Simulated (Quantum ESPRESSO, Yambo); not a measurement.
## CsH (Fm-3m): changed settings of a GW run in Yambo

A base run on CsH (Fm-3m), then changed inputs.

Calculated with Yambo 5.3.0; PBEsol and many-body steps on it, plane waves.

The database entry behind the starting cell differs from later determinations by our own check (0.1 to 0.3 % short, probably kX units), so it need not match the best structure at ambient conditions.

**1. The starting structure**

The structure is cubic, space group Fm-3m (No. 225). Conventional cell: a = 6.376 Å, b = 6.376 Å, c = 6.376 Å, α = 90.00°, β = 90.00°, γ = 90.00°. Nearest to Cs lie 6 H at 3.19 Å. Nearest to H lie 6 Cs at 3.19 Å. Farther neighbours are not listed.

As a file:

```cif
data_structure
_symmetry_space_group_name_H-M 'P 1'
_symmetry_Int_Tables_number 1
_cell_length_a 4.5085
_cell_length_b 4.5085
_cell_length_c 4.5085
_cell_angle_alpha 60.000
_cell_angle_beta 60.000
_cell_angle_gamma 60.000
_cell_volume 64.80
loop_
_atom_site_label
_atom_site_type_symbol
_atom_site_fract_x
_atom_site_fract_y
_atom_site_fract_z
_atom_site_occupancy
Cs1 Cs 0.00000 0.00000 0.00000 1
H2 H 0.50000 0.50000 0.50000 1
```

The cell and positions come from the Crystallography Open Database and are kept as given unless a step says otherwise. Spin-orbit coupling is left out unless a step names it.

**2. Base**

This step: Yambo 5.3.0; G0W0 on PBEsol, plane waves, norm-conserving pseudopotentials.

G0W0 replaces the xc potential by the self-energy, built once from these orbitals. Only a window of levels is corrected, while the sums run over the empty bands that the input names.

The input, gw2.in:

```
HF_and_locXC
gw0
dyson
ppa
em1d
rim_cut
RandQpts= 1000000
RandGvec= 1 RL
EXXRLvcs= 64 Ry
VXCRLvcs= 256 Ry
Chimod= "HARTREE"
% BndsRnXp
 1 | 242 |
%
NGsBlkXp= 16 Ry
% LongDrXp
 1 | 1 | 1 |
%
% GbndRnge
 1 | 242 |
%
DysSolver= "n"
ExtendOut
PPAPntXp= 27.21138 eV
% QPkrange
 3 | 3 | 4 | 7 |
 1 | 1 | 4 | 7 |
%
```

Launch:

```bash
$ OMP_NUM_THREADS=1 mpirun -n 4 yambo -F gw2.in -J gw2 -C gw2 > gw2.log
```

Output:

```text
 Yambo, version 5.3.0

 [02] CORE Variables Setup
 =========================

  [... cell, symmetries and grids as in the set-up ...]

  [02.05] Energies & Occupations
  ==============================

  [X] === General ===
  [X] Electronic Temperature                        :  0.000000  0.000000 [eV K]
  [X] Bosonic    Temperature                        :  0.000000  0.000000 [eV K]
  [X] Finite Temperature mode                       : no
  [X] El. density                                   :  0.15432E+24 [cm-3]
  [X] Fermi Level                                   :  3.261446 [eV]

  [X] === Gaps and Widths ===
  [X] Conduction Band Min                           :  2.149182 [eV]
  [X] Valence Band Max                              :  0.000000 [eV]
  [X] Filled Bands                                  :   5
  [X] Empty Bands                                   :     6   586
  [X] Direct Gap                                    :  2.149182 [eV]
  [X] Direct Gap localized at k                     :  3
  [X] Indirect Gap                                  :  2.149182 [eV]
  [X] Indirect Gap between kpts                     :  3  3
  [X] Last valence band width                       :  1.775611 [eV]
  [X] 1st conduction band width                     :  2.995424 [eV]

 [03] Transferred momenta grid and indexing
 ==========================================

 IBZ Q-points                                      :   8
 BZ  Q-points                                      :   64

 K/Q-points units:
 rlu = crystal or reduced units; cc = cartesian coordinates; iku = interal k-units

 Q [1]          [rlu]:  0.000000  0.000000  0.000000
 Q [2]          [rlu]: -0.48926E-17 -0.48926E-17  0.25000
 Q [3]          [rlu]:  0.97851E-17  0.97851E-17 -0.50000
 Q [4]          [rlu]:  0.66107E-17  0.25000      0.25000
 Q [5]          [rlu]:  0.78423E-17  0.25000      0.50000
 Q [6]          [rlu]:  0.97851E-17  0.25000     -0.25000
 Q [7]          [rlu]: -0.13221E-16 -0.50000     -0.50000
 Q [8]          [rlu]:  0.250000 -0.500000 -0.250000

 [04] Coloumb potential Random Integration (RIM)
 ===============================================

  [04.01] RIM initialization
  ==========================

  * Diagonal components only detected *

  8 x (sBL volume)        :  0.070904 [a.u.]
  sBZ random points       :  1000000
  Points outside the sBZ  :   7968281
  RL volume               :  0.567229 [a.u.]
  Integrated volume       :  0.569486 [a.u.]

  [04.02] RIM integrals
  =====================

  Gamma point sphere radius             :  0.075077 [a.u.]
  Points outside the sphere             :   800476
  [Int_sBZ(q=0) 1/q^2]*(Vol_sBZ)^(-1/3) =:  7.776341
                                 should be <:  7.795600

  Summary of Coulomb integrals for non-metallic bands |Q|[au] RIM/Bare

  Q [1] 0.100000E-4 0.997530 * Q [2] 0.225805 1.070250
  Q [4] 0.260737 1.068048 * Q [6] 0.368738 1.029370
  Q [5] 0.432383 1.023545 * Q [3] 0.451610 1.020007
  Q [7] 0.521474 1.016898 * Q [8] 0.583026 1.014037

 [WARNING] [Xp] User bands 1-242 break level degeneracy

 [05] Dipoles
 ============

  [05.01] Setup: observables and procedures
  =========================================

 [06] Dynamic Dielectric Matrix (PPA)
 ====================================

 [WR./gw2//ndb.pp]---------------------------------------------------------------
  Brillouin Zone Q/K grids (IBZ/BZ)                :    8   64    8   64
  RL vectors                                       :   4645 [WF]
  Coulomb cutoff potential                         : none
  Electronic Temperature                           :  0.000000 [K]
  Bosonic    Temperature                           :  0.000000 [K]
  PPA    diel. fun.  energies                      : Perdew, Burke & Ernzerhof SOL(X)+Perdew, Burke & Ernzerhof SOL(C)
  wavefunctions                                    : Perdew, Burke & Ernzerhof SOL(X)+Perdew, Burke & Ernzerhof SOL(C)
  Global Gauge                                     : length
  X matrix size                                    :   531
  X band range                                     :    1  242
  X e/h energy range                               : -1.000000 -1.000000 [eV]
  X Time ordering                                  : R
  X Hxc Kernel                                     : HARTREE
  X Drude frequency                                :  0.000000  0.000000
  X poles                                          :  100.0000 [o/o]
  RL vectors in the sum                            :   4645
  [r,Vnl] included                                 : yes
  Field direction                                  :  0.577350E-5  0.577350E-5  0.577350E-5
  BZ energy Double Grid                            : no
  BZ energy DbGd points                            : 0
  BZ Q point size factor                           : -1.000000
  X Optical Averaged directions                    : none

 [07] Local Exchange-Correlation + Non-Local Fock
 ================================================

 [VXC] Plane waves :  30395
 [EXS] Plane waves :   3839

 QP @ state[ 1 ] K range:  1  1
 QP @ state[ 1 ] b range:   4   7
 QP @ state[ 2 ] K range:  3  3
 QP @ state[ 2 ] b range:   4   7

 [xc] Functional : Perdew, Burke & Ernzerhof SOL(X)+Perdew, Burke & Ernzerhof SOL(C)
 [xc] LIBXC used to calculate xc functional
  PP Number of Atomic Species                      :  2
  NLCC RL compoments                               :  30395
  PP Number of Atomic Species                      :  2
  NLCC RL compoments                               :  30395

 [xc] E_xc :  -3.484483 [Ha]
      E_xc :  -6.968966 [Ry]

  Local XC kind (lXC) : Perdew, Burke & Ernzerhof SOL(X)+Perdew, Burke & Ernzerhof SOL(C)
  Non-Local XC kind (nlXC) : Hartree-Fock

  Corrections @ K [1] :  [eV]
 <4|nlXC|4> = -17.51169 -0.80045E-17 <4|lXC|4> = -13.08324 -0.94408E-16
 <5|nlXC|5> = -11.95091  0.25863E-17 <5|lXC|5> = -8.356704  0.18882E-15
 <6|nlXC|6> = -3.374787 -0.11003E-17 <6|lXC|6> = -7.905344  0.94408E-16
 <7|nlXC|7> = -3.374893 -0.62080E-18 <7|lXC|7> = -7.905344  0.94408E-16

  Corrections @ K [3] :  [eV]
 <4|nlXC|4> = -17.43822  0.25040E-16 <4|lXC|4> = -12.98474 -0.94408E-16
 <5|nlXC|5> = -13.42125 -0.81332E-17 <5|lXC|5> = -10.17104  0.33043E-15
 <6|nlXC|6> = -2.831610 -0.12126E-17 <6|lXC|6> = -6.523269  0.000000
 <7|nlXC|7> = -3.628170 -0.87807E-19 <7|lXC|7> = -7.918640 -0.11801E-16

 [08] Dyson equation: Newton solver
 ==================================

  [08.01] G0W0 (W PPA)
  ====================

  [  GW  ] Bands range     :    1  242
  [GW/PPA] G damping       :  0.100000 [eV]

  QP @ state[ 1 ] K range:  1  1
  QP @ state[ 1 ] b range:   4   7
  QP @ state[ 2 ] K range:  3  3
  QP @ state[ 2 ] b range:   4   7

   Sc/G bands                                       :    1  242
   Sc/G damping                                     :  0.100000 ev
   Sc bands terminator                              : no
   Sx RL components                                 :   3839

   QP @ state[ 1 ] K range                          :  1  1
   QP @ state[ 1 ] b range                          :   4   7
   QP @ state[ 2 ] K range                          :  3  3
   QP @ state[ 2 ] b range                          :   4   7
   GF energies kind                                 : Perdew, Burke & Ernzerhof SOL(X)+Perdew, Burke & Ernzerhof SOL(C)
   GF WF`s kind                                     : Perdew, Burke & Ernzerhof SOL(X)+Perdew, Burke & Ernzerhof SOL(C)
   Xs energies kind                                 : Perdew, Burke & Ernzerhof SOL(X)+Perdew, Burke & Ernzerhof SOL(C)
   Xs WF`s kind                                     : Perdew, Burke & Ernzerhof SOL(X)+Perdew, Burke & Ernzerhof SOL(C)

 [11] Game Over & Game summary
```

Elapsed: 5.4 min, on 4 MPI ranks of Arm Neoverse V2, shared host; peak memory 2 GiB; 22 min of CPU time.

This step gave:

```
G0W0 gap on the points computed              : 4.343 eV
starting gap on the mesh                     : 2.149 eV
k of the valence top                         : 0, 0, -0.5
k of the conduction bottom                   : 0, 0, -0.5
least direct G0W0 gap on the computed points : 4.343 eV
Z at the valence top                         : 0.7965
Z at the conduction bottom                   : 0.8487
```

The gap on the mesh goes from 2.15 eV to 4.34 eV, a correction of +2.19 eV.

**3. Fewer bands in the self-energy**

gw6.in, as its differences from gw2.in of step 2:

```diff
@@ -19,3 +19,3 @@
 % GbndRnge
- 1 | 242 |
+ 1 | 15 |
 %
```

Launch:

```bash
$ OMP_NUM_THREADS=1 mpirun -n 4 yambo -F gw6.in -J gw6,gw2_W -C gw6 > gw6.log
```

Output:

```text
 Yambo, version 5.3.0

 [02] CORE Variables Setup
 =========================

  [... cell, symmetries and grids as in the set-up ...]

  [02.05] Energies & Occupations
  ==============================

  [X] === General ===
  [X] Electronic Temperature                        :  0.000000  0.000000 [eV K]
  [X] Bosonic    Temperature                        :  0.000000  0.000000 [eV K]
  [X] Finite Temperature mode                       : no
  [X] El. density                                   :  0.15432E+24 [cm-3]
  [X] Fermi Level                                   :  3.261446 [eV]

  [X] === Gaps and Widths ===
  [X] Conduction Band Min                           :  2.149182 [eV]
  [X] Valence Band Max                              :  0.000000 [eV]
  [X] Filled Bands                                  :   5
  [X] Empty Bands                                   :     6   586
  [X] Direct Gap                                    :  2.149182 [eV]
  [X] Direct Gap localized at k                     :  3
  [X] Indirect Gap                                  :  2.149182 [eV]
  [X] Indirect Gap between kpts                     :  3  3
  [X] Last valence band width                       :  1.775611 [eV]
  [X] 1st conduction band width                     :  2.995424 [eV]

 [03] Transferred momenta grid and indexing
 ==========================================

 IBZ Q-points                                      :   8
 BZ  Q-points                                      :   64

 K/Q-points units:
 rlu = crystal or reduced units; cc = cartesian coordinates; iku = interal k-units

 Q [1]          [rlu]:  0.000000  0.000000  0.000000
 Q [2]          [rlu]: -0.48926E-17 -0.48926E-17  0.25000
 Q [3]          [rlu]:  0.97851E-17  0.97851E-17 -0.50000
[...]
Q [7]          [rlu]: -0.13221E-16 -0.50000     -0.50000
 Q [8]          [rlu]:  0.250000 -0.500000 -0.250000

 [04] Coloumb potential Random Integration (RIM)
 ===============================================

 Summary of Coulomb integrals for non-metallic bands |Q|[au] RIM/Bare

 Q [1] 0.100000E-4 0.997530 * Q [2] 0.225805 1.070250
 Q [4] 0.260737 1.068048 * Q [6] 0.368738 1.029370
 Q [5] 0.432383 1.023545 * Q [3] 0.451610 1.020007
 Q [7] 0.521474 1.016898 * Q [8] 0.583026 1.014037

 [WARNING] [Xp] User bands 1-242 break level degeneracy

 [05] Dipoles
 ============

  [05.01] Setup: observables and procedures
  =========================================

 [06] Dynamic Dielectric Matrix (PPA)
 ====================================

   Sc/G bands                                       :   1  15
   Sc/G damping                                     :  0.100000 ev
   Sc bands terminator                              : no
   Sx RL components                                 :   3839

   QP @ state[ 1 ] K range                          :  1  1
   QP @ state[ 1 ] b range                          :   4   7
   QP @ state[ 2 ] K range                          :  3  3
   QP @ state[ 2 ] b range                          :   4   7
   GF energies kind                                 : Perdew, Burke & Ernzerhof SOL(X)+Perdew, Burke & Ernzerhof SOL(C)
   GF WF`s kind                                     : Perdew, Burke & Ernzerhof SOL(X)+Perdew, Burke & Ernzerhof SOL(C)
   Xs energies kind                                 : Perdew, Burke & Ernzerhof SOL(X)+Perdew, Burke & Ernzerhof SOL(C)
   Xs WF`s kind                                     : Perdew, Burke & Ernzerhof SOL(X)+Perdew, Burke & Ernzerhof SOL(C)

 [11] Game Over & Game summary
```

Wall time 18 s (4 MPI ranks); peak memory 1.3 GiB; 73 s of CPU time.

This step gave:

* G0W0 gap on the points computed: 3.997 eV
* starting gap on the mesh: 2.149 eV
* k of the valence top: 0, 0, -0.5
* k of the conduction bottom: 0, 0, -0.5
* least direct G0W0 gap on the computed points: 3.997 eV
* Z at the valence top: 0.8126
* Z at the conduction bottom: 0.8609

**4. Zero field direction**

gw8.in, as its differences from gw6.in of step 3:

```diff
@@ -16,6 +16,6 @@
 % LongDrXp
- 1 | 1 | 1 |
+ 0 | 0 | 0 |
 %
 % GbndRnge
- 1 | 15 |
+ 1 | 242 |
 %
```

Launch:

```bash
$ OMP_NUM_THREADS=1 mpirun -n 4 yambo -F gw8.in -J gw8 -C gw8 > gw8.log
```

Output:

```text
 Yambo, version 5.3.0

 [02] CORE Variables Setup
 =========================

  [... cell, symmetries and grids as in the set-up ...]

  [02.05] Energies & Occupations
  ==============================

  [X] === General ===
  [X] Electronic Temperature                        :  0.000000  0.000000 [eV K]
  [X] Bosonic    Temperature                        :  0.000000  0.000000 [eV K]
  [X] Finite Temperature mode                       : no
  [X] El. density                                   :  0.15432E+24 [cm-3]
  [X] Fermi Level                                   :  3.261446 [eV]

  [X] === Gaps and Widths ===
  [X] Conduction Band Min                           :  2.149182 [eV]
  [X] Valence Band Max                              :  0.000000 [eV]
  [X] Filled Bands                                  :   5
  [X] Empty Bands                                   :     6   586
  [X] Direct Gap                                    :  2.149182 [eV]
  [X] Direct Gap localized at k                     :  3
  [X] Indirect Gap                                  :  2.149182 [eV]
  [X] Indirect Gap between kpts                     :  3  3
  [X] Last valence band width                       :  1.775611 [eV]
  [X] 1st conduction band width                     :  2.995424 [eV]

 [03] Transferred momenta grid and indexing
 ==========================================

 IBZ Q-points                                      :   8
 BZ  Q-points                                      :   64

 K/Q-points units:
 rlu = crystal or reduced units; cc = cartesian coordinates; iku = interal k-units

 Q [1]          [rlu]:  0.000000  0.000000  0.000000
 Q [2]          [rlu]: -0.48926E-17 -0.48926E-17  0.25000
 Q [3]          [rlu]:  0.97851E-17  0.97851E-17 -0.50000
[...]
NLCC RL compoments                               :  30395
  PP Number of Atomic Species                      :  2
  NLCC RL compoments                               :  30395

 [xc] E_xc :  -3.484483 [Ha]
      E_xc :  -6.968966 [Ry]

  Local XC kind (lXC) : Perdew, Burke & Ernzerhof SOL(X)+Perdew, Burke & Ernzerhof SOL(C)
  Non-Local XC kind (nlXC) : Hartree-Fock

  Corrections @ K [1] :  [eV]
 <4|nlXC|4> = -17.51169 -0.80045E-17 <4|lXC|4> = -13.08324 -0.94408E-16
 <5|nlXC|5> = -11.95091  0.25863E-17 <5|lXC|5> = -8.356704  0.18882E-15
 <6|nlXC|6> = -3.374787 -0.11003E-17 <6|lXC|6> = -7.905344  0.94408E-16
[...]
Corrections @ K [3] :  [eV]
[...]
<6|nlXC|6> = -2.831610 -0.12126E-17 <6|lXC|6> = -6.523269  0.000000
 <7|nlXC|7> = -3.628170 -0.87807E-19 <7|lXC|7> = -7.918640 -0.11801E-16

 [08] Dyson equation: Newton solver
 ==================================

  [08.01] G0W0 (W PPA)
  ====================

  [  GW  ] Bands range     :    1  242
  [GW/PPA] G damping       :  0.100000 [eV]

  QP @ state[ 1 ] K range:  1  1
  QP @ state[ 1 ] b range:   4   7
  QP @ state[ 2 ] K range:  3  3
  QP @ state[ 2 ] b range:   4   7

   Sc/G bands                                       :    1  242
   Sc/G damping                                     :  0.100000 ev
   Sc bands terminator                              : no
   Sx RL components                                 :   3839

   QP @ state[ 1 ] K range                          :  1  1
   QP @ state[ 1 ] b range                          :   4   7
   QP @ state[ 2 ] K range                          :  3  3
   QP @ state[ 2 ] b range                          :   4   7
   GF energies kind                                 : Perdew, Burke & Ernzerhof SOL(X)+Perdew, Burke & Ernzerhof SOL(C)
   GF WF`s kind                                     : Perdew, Burke & Ernzerhof SOL(X)+Perdew, Burke & Ernzerhof SOL(C)
   Xs energies kind                                 : Perdew, Burke & Ernzerhof SOL(X)+Perdew, Burke & Ernzerhof SOL(C)
   Xs WF`s kind                                     : Perdew, Burke & Ernzerhof SOL(X)+Perdew, Burke & Ernzerhof SOL(C)

 [11] Game Over & Game summary
```

Wall time 5.4 min (4 MPI ranks); peak memory 2 GiB.

The run ended normally, though the input holds a fault or crude settings.

The fault put into this input: zero field direction.

**5. Side by side**

Times are wall times on 4 MPI ranks of Arm Neoverse V2, shared host, good to a factor of about two.

| run | mesh | bands | screening cutoff (eV) | DFT gap (eV) | gap on the mesh (eV) | direct (eV) | time |
| --- | --- | --- | --- | --- | --- | --- | --- |
| base | 4×4×4 | 242 | 217.7 | 2.149 | 4.343 | 4.343 | 5.4 min |
| fewer bands in the self-energy | 4×4×4 | 15 | 217.7 | 2.149 | 3.997 | 3.997 | 18 s |

**6. What came out**

| Item | Value |
| --- | --- |
| base | 4.343 eV |
| fewer bands in the self-energy | 3.997 eV |
| known limits | not at the basis limit; no spin-orbit coupling |

**Reading.** Fewer bands in the self-energy: −0.345 eV against base (keys changed: GbndRnge). Bands and cutoff are finite, so the gap is not at the basis limit. The miss can reach some tenths of an eV and take either sign; the mesh is an error of its own. In the G0W0 runs levels were corrected at 2 k points alone, so a gap called «on the mesh» is the least over those, and an edge elsewhere would be missed. The many-body steps are scalar-relativistic: spin-orbit coupling is not in them.

[Paths, hosts, dates, memory and timing lines, banners, echoed tables and standing remarks are left out of the program output.]

[Logs are printed without paths, hosts, clocks, repeated set-up lines and the standing remarks that a program may print on its own settings, such as how far it seeks lower states.]

[Runs of the session that timed out or met a known fault of the program may be left out.]

[Hosts, paths, dates, database ids (printed as entryN), source tags and the programs' standing remarks are cut or masked in the printed files.]

[This study's Quantum ESPRESSO runs used version 7.5.]
